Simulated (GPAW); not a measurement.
# The electronic dielectric function of cubic CdF₂ with a bootstrap long-range kernel

The refractive index of a transparent fluoride such as CdF₂ follows from its electronic dielectric function below the absorption edge. The random-phase approximation (RPA) leaves out the attraction between the excited electron and its hole. A kernel −α/q² restores part of it at little cost. We ask how much this kernel raises ε, at zero frequency and at one photon energy below the edge. The nuclei are held fixed, so "static" means the electronic constant without the lattice contribution.

## From the Dyson equation to a closed form

Let χ₀ be the independent-particle response, a matrix in the reciprocal-lattice vectors G, and v̄ the Coulomb interaction with its G = 0 term removed. The response χ̄ and the macroscopic dielectric function are

χ̄ = χ₀ + χ₀(v̄ + f_xc)χ̄

ε = 1 − v₀χ̄₀₀, v₀ = 4π/q²

in atomic units, where α is a pure number. Multiplying by the inverse matrices gives

χ̄⁻¹ = χ₀⁻¹ − v̄ − f_xc = χ̄_RPA⁻¹ − f_xc

and therefore

χ̄ = χ̄_RPA + χ̄_RPA f_xc χ̄

The first approximation is to let f_xc act on the head (G = G′ = 0) alone. The matrix sums then keep one term:

χ̄₀₀ = χ̄_RPA,₀₀ + χ̄_RPA,₀₀ (−α/q²) χ̄₀₀

With χ̄_RPA,₀₀ = −(q²/4π)(ε_RPA − 1), the factors of q² cancel:

ε − 1 = (ε_RPA − 1) / [1 − (α/4π)(ε_RPA − 1)]  (1)

The second approximation is the choice of α. The bootstrap condition sets f_xc = ε⁻¹(0)/χ₀(0), using heads. The head of ε⁻¹ is 1/ε, and that of χ₀ is −(ε_IP − 1)/v₀, where ε_IP is the independent-particle constant. Hence

α/4π = 1 / [ε(0)(ε_IP(0) − 1)]  (2)

Write x = ε_RPA(0) − 1 and x₀ = ε_IP(0) − 1. Inserting (2) in (1) at zero frequency gives

(ε − 1)(x₀ε − x) = x x₀ ε

x₀ε² − bε + x = 0, b = x + x₀ + x x₀  (3)

At ε = 1 the left side of (3) equals −x x₀, which is negative, so one root lies below 1 and one above. An insulator at rest has ε > 1, and we take the larger root.

If the RPA constant is put in place of ε_IP in the kernel's denominator, x₀ = x and (3) shortens to

(ε − 1)² = εx

ε = 1 + x/2 + √(x²/4 + x)  (4)

## Numbers for CdF₂

The crystal is cubic, so one constant describes all directions. The starting structure of one or more of the runs came from the Crystallography Open Database.

| quantity | symbol | value | unit | origin |
| --- | --- | --- | --- | --- |
| origin of the cell | cell | measured (diffraction) | – | structure |
| k-point mesh of the calculation | k | 16×16×16 | – | setting of the run |
| cutoff for local fields | E_LF | 60 | eV | setting of the run |
| Lorentzian broadening of the spectrum | η | 0.1 | eV | setting of the run |
| least direct gap on the mesh, scissors shift included | E_g^dir | 4.221 | eV | computed [1] |
| scissors shift in both calculations | Δ | 1 | eV | chosen condition |
| static RPA dielectric constant with local fields | ε_RPA(0) | 2.593 | – | computed [2] |
| photon energy below the edge | E_b | 2.951 | eV | chosen condition |
| RPA ε₁ there | ε_RPA(E_b) | 2.775 | – | computed [2] |
| static constant without local fields (independent particles) | ε_IP(0) | 2.647 | – | computed [2] |

[1] Computed: GPAW 26.7.0, DFT, LDA, plane-wave PAW (GPAW data sets), scalar-relativistic, bands on a dense mesh at fixed density.

[2] Computed: GPAW 26.7.0, DFT, LDA, plane-wave PAW (GPAW data sets), scalar-relativistic, linear-response TDDFT, optical limit.

The two susceptibilities are

x = 2.593 − 1 = 1.593

x₀ = 2.647 − 1 = 1.647

The short form (4) gives

ε⁽¹⁾(0) = 1 + 1.593/2 + √(1.593²/4 + 1.593) = 3.289

Keeping the independent-particle constant, we use (3):

b = 1.593 + 1.647 + 1.593 × 1.647 = 5.864

√(b² − 4x x₀) = √(5.864² − 4 × 1.593 × 1.647) = √23.89 = 4.888

ε(0) = (5.864 + 4.888)/(2 × 1.647) = 3.264

The static rise over the RPA is

δε = 3.264 − 2.593 = 0.671

The strength of the kernel follows from (2):

α = 4π/(3.264 × 1.647) = 2.34

The same α is now used at E_b = 2.951 eV. This lies 1.270 eV below the least direct gap, far more than the broadening, so the imaginary part of ε_RPA is neglected. The smallest gap of CdF₂ is indirect, but the optical-limit response contains only vertical transitions, and the direct gap sets its edge. Equation (1) gives

(α/4π)(ε_RPA − 1) = 2.34 × (2.775 − 1)/(4π) = 0.3305

ε(E_b) = 1 + (2.775 − 1)/(1 − 0.3305) = 3.651

The rise there is 3.651 − 2.775 = 0.876, larger than at zero frequency because, as ε_RPA grows, the numerator of (1) grows and its denominator shrinks. The refractive index is

n(E_b) = √3.651 = 1.911

A bound exciton would appear as a pole of (1) below the edge, which requires

ε_RPA(E) = 1 + 4π/α = 1 + 4π/2.34 = 6.37

At E_b the RPA value is far below this.

## Against the full matrix solution

The reference is a calculation at the same level that keeps the kernel on all reciprocal-lattice vectors. It tests the head-only algebra, not the bootstrap condition.

| quantity | by hand | reference | unit | hand value less reference |
| --- | --- | --- | --- | --- |
| static constant, against the full matrix solution with the kernel on all reciprocal-lattice vectors | 3.264 | 3.276 (a) | – | −0.012 (−0.4 %) |
| static constant with ε₀ ≈ ε_RPA, same reference | 3.289 | 3.276 (a) | – | +0.013 (+0.4 %) |
| rise over the RPA | 0.671 | 0.683 (a) | – | −0.012 (−1.8 %) |
| ε₁ below the edge | 3.651 | 3.663 (a) | – | −0.012 (−0.3 %) |

(a) Full calculation, as in [2].

The closed form with ε_IP kept is low by 0.012 in the static constant, more than rounding explains. The neglected part of the kernel accounts for the sign and, roughly, the size. Local fields lower the static constant by 2.647 − 2.593 = 0.054. On the finite vectors a kernel of the same form cancels a fraction α/4π, about 0.19, of the Coulomb term, which weakens this lowering by about 0.01. Differentiating (3) at fixed x₀ gives

dε/dx = [(1 + x₀)ε − 1]/(2x₀ε − b) ≈ 1.6

so ε(0) should rise by between 0.01 and 0.02. This is an argument to first order, not a separate calculation.

The short form misses by nearly the same amount on the other side, but through a cancellation. Putting the smaller x in the kernel's denominator makes α too large and adds 0.025, which more than covers the missing weakening of the local fields.

## What the result says about real CdF₂

Within this scheme the kernel raises ε by about 0.67 at zero frequency and 0.88 at 2.951 eV, roughly a quarter and a third of the RPA values.

The resulting index should not be used for design. The measured index of CdF₂ in the visible is clearly lower than 1.911, and the RPA alone is already on the high side. One cause is the gap: the measured absorption edge lies much deeper in the ultraviolet than the computed one, even with the chosen shift of 1 eV. A larger shift would lower ε_RPA. It would hardly change the static rise, since (4) gives

d(ε − ε_RPA)/dx = −1/2 + (1 + x/2)/(2√(x²/4 + x)) ≈ 0.1

We therefore conjecture that the bootstrap strength itself is also too large for this weakly polarizable crystal.

## Range of validity

**Coupling and polarizability.** Equation (1) applies below the edge while (α/4π)(ε_RPA − 1) < 1. For large x, (3) gives a static rise that tends to x/x₀, close to one unit when local fields are weak. For small x the short form gives ε − 1 ≈ √x. This is wrong for dilute matter, where ε − 1 must be proportional to density; there the polarizability of the separate atoms or molecules takes over.

**Photon energy.** Near and above the edge, (1) needs the complex ε_RPA. That function stays finite at a three-dimensional band edge, so a small α binds nothing. Below the edge ε_RPA rises steadily with energy, so one static α gives at most one bound state. A series of excitons requires the Bethe–Salpeter equation.

**Temperature.** The formula holds for fixed nuclei. Thermal expansion and phonons shift and blur the edge, which matters most close to it. At infrared frequencies and below, the lattice contribution must be added.

**Doping.** CdF₂ can be made n-type. Free carriers then make the static ε diverge, (2) drives α to zero, and a metallic response takes over at low frequency.

**Size.** The limit q → 0 assumes a crystal large compared with the exciton and the unit cell. In very small particles or thin layers, the response at finite q and the surfaces must be treated explicitly.

Wall times in the study that this comes from, which may hold more runs than are used here (GPAW, LDA, CdF2, 3 atoms, cutoff 450 eV), all on 1 thread of AMD EPYC 9R45 (Zen 5), shared host:

| run | k-mesh | local-field cutoff | runs | wall time |
| --- | --- | --- | --- | --- |
| SCF | 7×7×7 | – | 1 | 2.8 s |
| states at fixed density | 16×16×16 | – | 1 | 37 s |
| dielectric function | 16×16×16 | 60 eV | 2 | 6.9 to 7 s each |

Each time is that of one step. Some steps read the files of earlier runs, which need not all be listed here.
